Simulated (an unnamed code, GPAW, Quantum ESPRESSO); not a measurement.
# Bilayer H-TaS2: surface electronic structure, part 2 of 8

Aim: the bands that angle-resolved photoemission would see on bilayer H-TaS2, and the vacuum level. The plain 1×1 cell leaves out the charge-density wave that the real sheet forms.

unnamed code, Quantum ESPRESSO 7.5 and GPAW 26.7.0; DFT, PBEsol, plane-wave PAW, default files, scalar-relativistic (the session's first sound run).

So far, work function, upper face (eV): step 2 (relaxing the atoms) 6.05.

## (3) Bands by layer (continued)

A(k,E), total over k along the path and E. Zero: Fermi level.

Ten even steps from '_' (0.0 eV⁻¹) to '@' (6.3 eV⁻¹), each cell a mean:
```
==..____________________________________________________..==
______________________..::::________________________________
__________________..--::..::--..____________________________
==::____________::==::::..::::==::______________________--==
..--==::____..==--..____________--==..____________..--==--..
______--++++==::__________________..====----====++==::______
__________..::----::::::::::::::::::..::----::....__________
____..::==++------------------::::::::----======--::..______
======--....____..::**@@%%@@##==::::==######****##++==++====
....______--++++##%%==--------**%%%%==::..........==::__....
::::::::++==--++####%%@@@@@@%%##++==++==::..______..==::::::
====**%%++====++----++--::--++------::::==++++++++++**##++==
==++++::::::==::::==..________==--::==--::::::::::::::==++==
++**++==++**::--==______________--==--++++++============++++
--....--**==**++..________________::======++====--::......::
******==::--::..::::..______..::::::--......::::--==++++++**
++++++++==--::::....::::::::::..__::::==--..______..::****++
________________::::..______..::::..____::====--====--..____
____________________..::::::..______________..::..__________
____________________________________________________________
____________________________________________________________
____________________________________________________________
```
Columns: k along the path (Å⁻¹) from 0 to 2.97; rows upwards: E (eV) from -7.7 to 2.34.

A(k,E), top over k along the path and E. Zero: Fermi level.

Ten even steps from '0' (0.01 eV⁻¹) to '9' (2.29 eV⁻¹), each cell a mean:
```
520000000000000000000000000025
000000000001110000000000000000
000000000022122100000000000000
530000002432222420000000000035
135210144100000034100000014531
000455520000000001543344552000
000001122222222221123321100000
000134322223332221222333210000
344310000268886422467655644443
210002457743333587421111131112
111254346689998743431000013211
235643343353235333123444444632
554212422410000332321111112355
554446223000000034355555544455
211354551000000002434322211112
555423212210001222210122344455
333332220122222101232000001443
000000001210001220002332332000
000000000012221000000011100000
000000000000000000000000000000
000000000000000000000000000000
000000000000000000000000000000
```
Columns: k along the path (Å⁻¹) from 0 to 2.97; rows upwards: E (eV) from -7.7 to 2.34.

A(k,E), middle over k along the path and E. Zero: Fermi level.

Values in eV⁻¹, 12 rows by 16 columns, each cell a mean:
```
0.19 0.03 0.03 0.05 0.06 0.10 0.35 0.18 0.06 0.04 0.03 0.02 0.01 0.01 0.02 0.19
0.11 0.03 0.03 0.04 0.14 0.62 0.50 0.63 0.37 0.05 0.03 0.02 0.02 0.02 0.03 0.11
0.24 0.34 0.29 0.39 0.52 0.14 0.08 0.10 0.36 0.50 0.15 0.09 0.14 0.35 0.37 0.24
0.05 0.09 0.36 0.66 0.57 0.46 0.43 0.44 0.47 0.51 0.62 0.57 0.54 0.24 0.07 0.05
0.76 0.83 0.76 0.51 0.50 1.16 1.48 1.41 0.87 0.75 1.29 1.51 1.55 1.21 0.81 0.76
0.47 0.36 0.80 1.08 1.65 1.36 1.35 1.26 1.52 1.33 0.67 0.26 0.21 0.56 0.54 0.47
1.02 1.36 0.95 1.03 0.70 0.69 0.33 0.53 0.72 0.73 0.71 0.87 0.90 0.94 1.31 1.03
1.04 0.88 1.20 0.90 0.58 0.07 0.04 0.05 0.30 0.76 0.99 0.99 0.81 0.74 0.76 1.04
1.76 1.40 1.00 0.73 0.28 0.23 0.17 0.20 0.25 0.44 0.63 0.56 0.72 0.79 1.00 1.73
0.29 0.43 0.30 0.21 0.41 0.37 0.30 0.34 0.40 0.38 0.52 0.86 0.86 0.92 0.85 0.32
0.04 0.04 0.03 0.02 0.03 0.08 0.20 0.14 0.04 0.02 0.03 0.07 0.13 0.09 0.05 0.04
0.02 0.02 0.01 0.01 0.01 0.01 0.01 0.01 0.01 0.01 0.01 0.02 0.02 0.02 0.02 0.02
```
Columns: k along the path (Å⁻¹) from 0 to 2.97; rows upwards: E (eV) from -7.7 to 2.34.

Peaks of A(k,E) at the labelled points: for each region the eleven nearest the zero at most, each over 6 % of that point's highest, and the highest may be left out; weight and spread sum the levels within three half widths or 0.3 eV, so near peaks share levels. Peaks of the spectral function, the first 40 of 82 rows:

| point | weight on | E (eV) | A (1/eV) | weight near the peak | rms spread of levels (eV) |
| --- | --- | --- | --- | --- | --- |
| K | total | -5.08 | 7.159 | 3 | 0.116 |
| K | total | -4.82 | 5.695 | 4 | 0.157 |
| K | total | -4.06 | 4.922 | 2 | 0.066 |
| K | total | -3.98 | 4.981 | 2 | 0.066 |
| K | total | -3.6 | 4.357 | 2 | 0.102 |
| K | total | -3.42 | 4.19 | 2 | 0.102 |
| K | total | -2.72 | 6.539 | 2 | 0.007 |
| K | total | -1.68 | 4.457 | 2 | 0.071 |
| K | total | -1.6 | 4.453 | 2 | 0.071 |
| K | total | 0.68 | 6.367 | 2 | 0.009 |
| K | total | 2.26 | 6.346 | 2 | 0.006 |
| K | top | -5.08 | 1.791 | 0.938 | 0.123 |
| K | top | -4.84 | 1.934 | 1.081 | 0.14 |
| K | top | -3.96 | 2.248 | 0.708 | 0.042 |
| K | top | -3.4 | 2.093 | 0.772 | 0.087 |
| K | top | -2.7 | 1.428 | 0.422 | 0.002 |
| K | top | -1.72 | 2.047 | 0.668 | 0.036 |
| K | top | 0.68 | 2.745 | 0.861 | 0.001 |
| K | top | 2.28 | 2.735 | 0.858 | 0.001 |
| K | middle | -5.08 | 3.417 | 1.471 | 0.117 |
| K | middle | -4.82 | 2.662 | 1.868 | 0.153 |
| K | middle | -3.98 | 1.6 | 0.618 | 0.066 |
| K | middle | -3.6 | 1.384 | 0.631 | 0.102 |
| K | middle | -3.42 | 1.349 | 0.631 | 0.102 |
| K | middle | -2.72 | 2.564 | 0.787 | 0.007 |
| K | middle | -1.68 | 1.668 | 0.77 | 0.07 |
| K | middle | -1.58 | 1.759 | 0.77 | 0.07 |
| K | middle | 0.68 | 0.91 | 0.284 | 0.009 |
| K | middle | 2.26 | 0.905 | 0.284 | 0.006 |
| Γ | total | -6.08 | 3.245 | 1 | 0 |
| Γ | total | -5.2 | 3.246 | 1 | 0 |
| Γ | total | -2.54 | 12.46 | 4 | 0.019 |
| Γ | total | -2.04 | 3.972 | 1 | 0 |
| Γ | total | -1.38 | 11.87 | 4 | 0.03 |
| Γ | total | -0.66 | 3.515 | 1 | 0 |
| Γ | total | 0.98 | 3.342 | 1 | 0 |
| Γ | total | 1.62 | 3.351 | 1 | 0 |
| Γ | top | -6.08 | 1.053 | 0.323 | 0 |
| Γ | top | -5.2 | 1.267 | 0.392 | 0 |
| Γ | top | -2.54 | 4.574 | 1.471 | 0.019 |

The DOS has structure finer than the step of the table below, so its rows give means over 0.5 eV, whole bins alone (the curve runs from -16.1 to 3.12 eV). Peaks (eV: height): total -11.97: 8.78, -3.98: 6.65, -2.88: 8.23, -1.48: 6.19; S 3p -5.28: 3.00, -3.98: 4.22, -2.88: 5.69, -1.27: 5.19; Ta 5d -11.97: 1.51, -3.98: 1.60, -2.88: 2.26, -0.17: 3.92; S 3s -11.97: 7.10; Ta 6s -13.57: 0.402, -5.28: 0.364, -3.98: 0.267, -0.28: 0.0888.

* holds the states left over by the projection beside any projected weight of its own. DOS against E, zero at the Fermi level; means over each step; values in states/eV/cell:

| E (eV) | total | S 3p | Ta 5d | S 3s | Ta 6s | Ta 6p* |
| --- | --- | --- | --- | --- | --- | --- |
| -15.0 | 0 | 0 | 0 | 0 | 0 | 0 |
| -14.5 | 0.0412 | 6.4e-4 | 8.1e-5 | 0.0240 | 0.0164 | 5.4e-5 |
| -14.0 | 0.716 | 0.0203 | 0.00486 | 0.427 | 0.261 | 0.00240 |
| -13.5 | 1.26 | 0.0516 | 0.0270 | 0.808 | 0.364 | 0.00958 |
| -13.0 | 1.75 | 0.0756 | 0.0858 | 1.25 | 0.313 | 0.0197 |
| -12.5 | 4.74 | 0.148 | 0.424 | 3.87 | 0.231 | 0.0582 |
| -12.0 | 7.06 | 0.101 | 1.11 | 5.76 | 0.0380 | 0.0485 |
| -11.5 | 0.427 | 0.00255 | 0.0815 | 0.341 | 2.4e-4 | 0.00128 |
| -11.0 | 0 | 0 | 0 | 0 | 0 | 0 |
| -10.5 | 0 | 0 | 0 | 0 | 0 | 0 |
| -10.0 | 0 | 0 | 0 | 0 | 0 | 0 |
| -9.5 | 0 | 0 | 0 | 0 | 0 | 0 |
| -9.0 | 0 | 0 | 0 | 0 | 0 | 0 |
| -8.5 | 0 | 0 | 0 | 0 | 0 | 0 |
| -8.0 | 0 | 0 | 0 | 0 | 0 | 0 |
| -7.5 | 0 | 0 | 0 | 0 | 0 | 0 |
| -7.0 | 0 | 0 | 0 | 0 | 0 | 0 |
| -6.5 | 0.00476 | 0.00288 | 0.00121 | 3.6e-4 | 2.5e-4 | 5.2e-5 |
| -6.0 | 0.826 | 0.527 | 0.166 | 0.0427 | 0.0774 | 0.0123 |
| -5.5 | 3.46 | 2.22 | 0.757 | 0.118 | 0.312 | 0.0564 |
| -5.0 | 3.90 | 2.39 | 1.08 | 0.114 | 0.261 | 0.0564 |
| -4.5 | 4.38 | 2.90 | 1.05 | 0.196 | 0.157 | 0.0758 |
| -4.0 | 5.34 | 3.44 | 1.23 | 0.349 | 0.214 | 0.109 |
| -3.5 | 4.24 | 2.75 | 1.08 | 0.234 | 0.0832 | 0.0870 |
| -3.0 | 5.99 | 4.18 | 1.58 | 0.0878 | 0.0256 | 0.113 |
| -2.5 | 5.42 | 3.71 | 1.51 | 0.0518 | 0.0250 | 0.123 |
| -2.0 | 4.50 | 3.12 | 1.23 | 0.0232 | 0.0168 | 0.112 |
| -1.5 | 5.81 | 4.74 | 0.810 | 0.133 | 0.0146 | 0.115 |
| -1.0 | 3.26 | 2.83 | 0.281 | 0.0839 | 0.00357 | 0.0603 |
| -0.5 | 2.25 | 1.10 | 1.00 | 0.0301 | 0.0335 | 0.0820 |
| 0.0 | 4.31 | 0.931 | 3.12 | 0.0542 | 0.0494 | 0.153 |
| 0.5 | 1.66 | 0.360 | 1.22 | 0.0261 | 0.00912 | 0.0455 |
| 1.0 | 0.514 | 0.141 | 0.340 | 0.0143 | 0.00149 | 0.0168 |
| 1.5 | 0.140 | 0.0439 | 0.0830 | 0.00764 | 0.00192 | 0.00400 |
| 2.0 | 0.0532 | 0.00328 | 0.0430 | 2.6e-4 | 0.00464 | 0.00205 |
| 2.5 | 0.851 | 0.145 | 0.621 | 0.00452 | 0.0404 | 0.0408 |

Sums over each group's atoms; a table of it gives point samples, which can step over narrow peaks. DOS of the group against E, zero at the Fermi level; 7 of 10 lines; values in states/eV:

| E (eV) | other layers: S 3p | other layers: Ta 5d | layer 2: Ta 5d | layer 1: S 3p | layer 3: S 3p | other layers: S 3s | layer 1: S 3s |
| --- | --- | --- | --- | --- | --- | --- | --- |
| -15 | 0 | 0 | 0 | 0 | 0 | 0 | 0 |
| -14 | 0.00978 | 0.00218 | 0.00219 | 0.00494 | 0.00492 | 0.217 | 0.0862 |
| -13 | 0.0364 | 0.0391 | 0.0388 | 0.0161 | 0.0204 | 0.584 | 0.248 |
| -12 | 0.0527 | 0.652 | 0.669 | 0.0260 | 0.0255 | 3.26 | 1.89 |
| -11 | 0 | 0 | 0 | 0 | 0 | 0 | 0 |
| -10 | 0 | 0 | 0 | 0 | 0 | 0 | 0 |
| -9 | 0 | 0 | 0 | 0 | 0 | 0 | 0 |
| -8 | 0 | 0 | 0 | 0 | 0 | 0 | 0 |
| -7 | 0 | 0 | 0 | 0 | 0 | 0 | 0 |
| -6 | 0.212 | 0.0682 | 0.0730 | 0.0779 | 0.134 | 0.0188 | 0.0137 |
| -5 | 1.12 | 0.520 | 0.503 | 0.523 | 0.616 | 0.0548 | 0.0226 |
| -4 | 1.81 | 0.628 | 0.775 | 1.05 | 0.916 | 0.179 | 0.125 |
| -3 | 2.36 | 0.880 | 0.829 | 1.08 | 1.08 | 0.0503 | 0.0257 |
| -2 | 1.44 | 0.592 | 0.609 | 0.863 | 0.625 | 0.00676 | 0.00281 |
| -1 | 1.47 | 0.129 | 0.118 | 0.543 | 0.596 | 0.0386 | 0.0117 |
| 0 | 0.501 | 1.70 | 1.68 | 0.256 | 0.235 | 0.0275 | 0.0139 |
| 1 | 0.0656 | 0.153 | 0.145 | 0.0345 | 0.0293 | 0.00609 | 0.00232 |
| 2 | 6.2e-4 | 0.0114 | 0.0100 | 2.6e-4 | 3.0e-4 | 2.0e-5 | 4.9e-6 |

This run's widths, added to any smearing of the DOS itself: Gaussian 0.35 eV, Lorentzian 0.2 eV plus 0.03 an eV of depth. The intensity by binding energy, zero at the Fermi level; values in % of the maximum within 13 eV:

| binding energy (eV) | 21.2 eV | 60 eV | 100 eV | 1486.7 eV | 9251.7 eV |
| --- | --- | --- | --- | --- | --- |
| -1.0 | 2.87 | 2.70 | 2.21 | 2.08 | 1.49 |
| -0.5 | 7.76 | 6.71 | 4.58 | 5.44 | 4.06 |
| 0.0 | 68.3 | 54.2 | 28.2 | 46.8 | 36.7 |
| 0.5 | 55.2 | 49.4 | 37.0 | 38.1 | 27.3 |
| 1.0 | 42.4 | 49.6 | 61.1 | 30.5 | 15.8 |
| 1.5 | 72.1 | 84.2 | 99.6 | 50.7 | 27.4 |
| 2.0 | 78.8 | 81.3 | 81.7 | 53.9 | 33.0 |
| 2.5 | 91.1 | 90.9 | 88.4 | 62.8 | 39.5 |
| 3.0 | 91.4 | 92.0 | 91.0 | 64.1 | 40.4 |
| 3.5 | 72.2 | 75.5 | 75.4 | 53.8 | 36.1 |
| 4.0 | 76.4 | 82.3 | 83.3 | 58.6 | 40.6 |
| 4.5 | 66.4 | 69.5 | 69.6 | 49.7 | 34.5 |
| 5.0 | 60.9 | 61.6 | 59.4 | 45.0 | 32.5 |
| 5.5 | 44.8 | 46.0 | 46.6 | 33.9 | 25.2 |
| 6.0 | 17.3 | 18.3 | 18.9 | 13.6 | 10.2 |
| 6.5 | 5.09 | 5.60 | 5.70 | 4.28 | 3.24 |
| 7.0 | 2.55 | 3.02 | 3.07 | 2.44 | 1.91 |
| 7.5 | 1.65 | 2.17 | 2.22 | 1.89 | 1.54 |
| 8.0 | 1.19 | 1.81 | 1.87 | 1.71 | 1.46 |
| 8.5 | 0.909 | 1.69 | 1.76 | 1.73 | 1.55 |
| 9.0 | 0.722 | 1.75 | 1.84 | 1.95 | 1.82 |
| 9.5 | 0.590 | 2.02 | 2.14 | 2.43 | 2.33 |
| 10.0 | 0.493 | 2.65 | 2.83 | 3.38 | 3.31 |
| 10.5 | 0.419 | 4.09 | 4.37 | 5.45 | 5.40 |
| 11.0 | - | 8.23 | 8.73 | 11.2 | 11.2 |
| 11.5 | - | 26.5 | 27.7 | 36.4 | 36.1 |
| 12.0 | - | 68.4 | 72.8 | 94.9 | 94.4 |
| 12.5 | - | 55.3 | 62.2 | 79.5 | 81.3 |
| 13.0 | - | 27.6 | 32.4 | 41.1 | 44.3 |
| 13.5 | - | 15.7 | 19.1 | 24.1 | 27.8 |
| 14.0 | - | 8.77 | 10.9 | 13.8 | 16.5 |
| 14.5 | - | 3.97 | 4.79 | 6.05 | 7.04 |
| 15.0 | - | 2.12 | 2.47 | 3.08 | 3.42 |
| 15.5 | - | 1.40 | 1.61 | 1.98 | 2.14 |
| 16.0 | - | 1.02 | 1.16 | 1.42 | 1.50 |

Maxima picked by a test of local sharpness, so broad peaks and shoulders can be missing; peaks within 0.45 eV of a curve's cut are left out. Valence peaks, by row:

| photon energy (eV) | binding energy (eV) | height (% of the maximum within 13 eV) | main shell | its share (%) |
| --- | --- | --- | --- | --- |
| 21.2 | 3.85 | 78.79 | Ta 5d | 63.53 |
| 21.2 | 2.8 | 100 | Ta 5d | 64.33 |
| 21.2 | 0.2 | 92.89 | Ta 5d | 90.46 |
| 60 | 12.1 | 71.48 | S 3s | 72.63 |
| 60 | 3.85 | 84.67 | S 3p | 51.69 |
| 60 | 2.8 | 100 | S 3p | 52.88 |
| 60 | 1.6 | 85.54 | S 3p | 66.69 |
| 60 | 0.2 | 74.5 | Ta 5d | 81.2 |
| 100 | 12.15 | 77.21 | S 3s | 89.98 |
| 100 | 3.85 | 85.21 | S 3p | 79.75 |
| 100 | 2.8 | 98.65 | S 3p | 83.91 |
| 100 | 1.5 | 100 | S 3p | 90.16 |
| 100 | 0.25 | 40.59 | S 3p | 53.18 |
| 1487 | 12.15 | 100 | S 3s | 82.1 |
| 1487 | 3.85 | 60.17 | Ta 5d | 55.69 |
| 1487 | 2.8 | 69.56 | Ta 5d | 62.39 |
| 1487 | 0.2 | 63.53 | Ta 5d | 88.66 |
| 9252 | 12.15 | 100 | S 3s | 84 |
| 9252 | 3.9 | 41.51 | Ta 5d | 65.19 |
| 9252 | 2.8 | 43.57 | Ta 5d | 81.33 |
| 9252 | 0.2 | 49.58 | Ta 5d | 92.42 |

From the Fermi level. Planar mean, electrostatic potential against z:

| z (Å) | planar mean, electrostatic potential (eV) |
| --- | --- |
| 0.0 | 6.05 |
| 0.5 | 6.05 |
| 1.0 | 6.05 |
| 1.5 | 6.05 |
| 2.0 | 6.05 |
| 2.5 | 6.05 |
| 3.0 | 6.05 |
| 3.5 | 6.05 |
| 4.0 | 6.06 |
| 4.5 | 6.06 |
| 5.0 | 6.05 |
| 5.5 | 6.03 |
| 6.0 | 5.90 |
| 6.5 | 5.29 |
| 7.0 | 2.12 |
| 7.5 | -4.98 |
| 8.0 | -6.90 |
| 8.5 | -6.25 |
| 9.0 | -12.5 |
| 9.5 | -15.2 |
| 10.0 | -7.80 |
| 10.5 | -6.90 |
| 11.0 | -6.27 |
| 11.5 | -0.702 |
| 12.0 | 4.28 |
| 12.5 | 4.03 |
| 13.0 | -1.86 |
| 13.5 | -6.50 |
| 14.0 | -6.72 |
| 14.5 | -8.62 |
| 15.0 | -15.5 |
| 15.5 | -11.4 |
| 16.0 | -6.22 |
| 16.5 | -6.84 |
| 17.0 | -4.27 |
| 17.5 | 2.99 |
| 18.0 | 5.42 |
| 18.5 | 5.91 |
| 19.0 | 6.01 |
| 19.5 | 6.03 |
| 20.0 | 6.04 |
| 20.5 | 6.04 |
| 21.0 | 6.04 |
| 21.5 | 6.04 |
| 22.0 | 6.04 |
| 22.5 | 6.04 |
| 23.0 | 6.04 |
| 23.5 | 6.04 |
| 24.0 | 6.05 |

Shapes are the site's partial DOS without matrix elements, which overweights lines from ligand s bands. Table of intensity by emission energy less the core level's binding energy, zero at the Fermi level; read off at these points; values in % of the unpolarised maximum:

| emission energy less the core level's binding energy (eV) | S K-beta | S K-beta, E along x | S K-beta, E along y | S K-beta, E along z | S L2,3 | Ta L-beta5 |
| --- | --- | --- | --- | --- | --- | --- |
| -16.00 | 0.442 | 0.409 | 0.409 | 0.506 | 1.13 | 10.0 |
| -15.50 | 0.516 | 0.466 | 0.466 | 0.614 | 1.65 | 11.4 |
| -15.00 | 0.639 | 0.554 | 0.554 | 0.809 | 2.86 | 13.2 |
| -14.50 | 0.875 | 0.711 | 0.711 | 1.20 | 6.52 | 15.2 |
| -14.00 | 1.30 | 0.994 | 0.994 | 1.90 | 14.8 | 17.5 |
| -13.50 | 1.87 | 1.40 | 1.40 | 2.80 | 27.2 | 20.0 |
| -13.00 | 2.49 | 1.84 | 1.84 | 3.78 | 49.8 | 22.4 |
| -12.50 | 2.89 | 2.14 | 2.14 | 4.39 | 87.8 | 24.3 |
| -12.00 | 2.58 | 2.00 | 2.00 | 3.73 | 93.6 | 25.5 |
| -11.50 | 1.86 | 1.57 | 1.57 | 2.44 | 44.8 | 25.9 |
| -11.00 | 1.46 | 1.33 | 1.33 | 1.71 | 12.7 | 25.8 |
| -10.50 | 1.40 | 1.34 | 1.34 | 1.51 | 4.74 | 25.6 |
| -10.00 | 1.51 | 1.48 | 1.48 | 1.55 | 2.59 | 25.8 |
| -9.50 | 1.73 | 1.73 | 1.73 | 1.73 | 1.68 | 26.6 |
| -9.00 | 2.06 | 2.08 | 2.08 | 2.02 | 1.19 | 28.2 |
| -8.50 | 2.56 | 2.60 | 2.60 | 2.47 | 0.901 | 30.8 |
| -8.00 | 3.32 | 3.39 | 3.39 | 3.18 | 0.718 | 34.5 |
| -7.50 | 4.62 | 4.73 | 4.73 | 4.39 | 0.605 | 39.4 |
| -7.00 | 7.22 | 7.40 | 7.40 | 6.87 | 0.565 | 45.7 |
| -6.50 | 13.7 | 14.0 | 14.0 | 13.0 | 0.786 | 53.2 |
| -6.00 | 28.5 | 29.8 | 29.8 | 25.9 | 1.80 | 61.8 |
| -5.50 | 49.1 | 52.4 | 52.4 | 42.4 | 3.13 | 70.9 |
| -5.00 | 64.7 | 69.2 | 69.2 | 55.9 | 4.06 | 79.7 |
| -4.50 | 75.9 | 76.8 | 76.8 | 74.0 | 6.05 | 87.5 |
| -4.00 | 84.3 | 79.6 | 79.6 | 93.7 | 8.24 | 93.7 |
| -3.88 | 85.5 | 80.6 | 80.6 | 95.3 | 8.28 | 94.9 |
| -3.50 | 88.9 | 89.2 | 89.2 | 88.2 | 6.50 | 97.9 |
| -3.00 | 97.1 | 111 | 111 | 69.2 | 3.38 | 99.9 |
| -2.68 | 100.0 | 119 | 119 | 62.4 | 2.36 | 99.9 |
| -2.58 | 99.8 | 119 | 119 | 61.7 | 2.12 | 99.7 |
| -2.50 | 99.5 | 118 | 118 | 61.8 | 1.95 | 99.4 |
| -2.00 | 98.3 | 106 | 106 | 82.3 | 1.76 | 96.8 |
| -1.50 | 97.5 | 83.5 | 83.5 | 125 | 2.99 | 92.3 |
| -1.27 | 90.6 | 69.4 | 69.4 | 133 | 3.09 | 89.8 |
| -1.00 | 75.8 | 52.1 | 52.1 | 123 | 2.52 | 86.5 |
| -0.50 | 45.6 | 28.2 | 28.2 | 79.5 | 1.38 | 79.4 |
| 0.00 | 24.5 | 16.0 | 16.0 | 40.0 | 0.844 | 71.1 |
| 0.50 | 11.7 | 8.53 | 8.53 | 17.2 | 0.258 | 62.1 |
| 1.00 | 6.24 | 4.96 | 4.96 | 8.52 | 0.111 | 53.0 |

Sums over each group's atoms; left-over states aren't shared out by site. Site centres, by row:

| group | element | shell | occupied states | centre of occupied part (eV) | centre up to the window's top (eV) |
| --- | --- | --- | --- | --- | --- |
| layer 1 | S | 3s | 1.747 | -11.42 | -11.33 |
| layer 1 | S | 3p | 4.36 | -2.992 | -2.676 |
| layer 2 | Ta | 6s | 0.6205 | -8.776 | -8.198 |
| layer 2 | Ta | 5d | 3.839 | -3.778 | -2.152 |
| layer 3 | S | 3s | 1.745 | -11.5 | -11.34 |
| layer 3 | S | 3p | 4.362 | -3.17 | -2.838 |
| other layers | S | 3s | 3.495 | -11.46 | -11.33 |
| other layers | S | 3p | 8.716 | -3.08 | -2.744 |
| other layers | Ta | 6s | 0.6206 | -8.774 | -8.173 |
| other layers | Ta | 5d | 3.836 | -3.787 | -2.132 |

Window up to 3.1 eV. Shell moments, by row:

| element | shell | occupied states an atom | centre of occupied part (eV) | rms width of occupied part (eV) | centre up to the window's top (eV) | rms width up to the window's top (eV) |
| --- | --- | --- | --- | --- | --- | --- |
| S | 3s | 1.747 | -11.46 | 2.822 | -11.33 | 3.09 |
| S | 3p | 4.359 | -3.08 | 1.8 | -2.751 | 2.169 |
| Ta | 6s | 0.6206 | -8.775 | 4.543 | -8.186 | 5.078 |
| Ta | 6p* | 0.3102 | -3.737 | 3.466 | -2.241 | 4.001 |
| Ta | 5d | 3.838 | -3.782 | 3.4 | -2.142 | 3.882 |

The spectra weight each projected shell by its atomic cross section (Dirac–Hartree–Slater) and angular factor, for linear light with the analyser at 54.7° from the polarisation. Broadening, on top of any smearing of the DOS itself: a Gaussian of 0.35 eV and a Lorentzian of 0.2 eV plus 0.03 times the binding energy (full widths), Fermi edge at 300 K. Each atom is damped by exp[−depth/(λ cos θ)], θ = 0° from the normal, λ from the universal curve. The files freeze Ta 4f, so the spectra stop above those lines. Curves are cut 10 eV under the photon energy, above any shell that the free atom's threshold puts out of reach, or at the lower edge of the window: 11 eV at 21.2 eV, 16.1 eV at 60 eV, 16.1 eV at 100 eV, 16.1 eV at 1486.7 eV and 16.1 eV at 9251.7 eV. A star in tables and legends marks shells that hold the states left over by the projection (1.2 % of the filled ones), a stand-in for orbitals that the files don't project on. Dipole terms alone, which is rough above 3 keV; no background, satellites or final-state effects.

Run time: 13 s on 8 threads of Arm Neoverse N1, shared host (unnamed code, SCF, states at listed k-points, fields at the nuclei and DOS, PBEsol, TaS2, 6 atoms, k-mesh 12×12×1, cutoff 420 eV).

(Part 2 of 8 ends here.)

[Logs are printed without paths, hosts, clocks, repeated set-up lines and the standing remarks that a program may print on its own settings, such as how far it seeks lower states.]

[Hosts, paths, dates, database ids (printed as entryN), source tags and the programs' standing remarks are cut or masked in the printed files.]

[Maps of the electrostatic potential energy from the unnamed code leave out the sawtooth potential of an applied field or a dipole correction, so their vacuum need not be flat; work functions include it.]
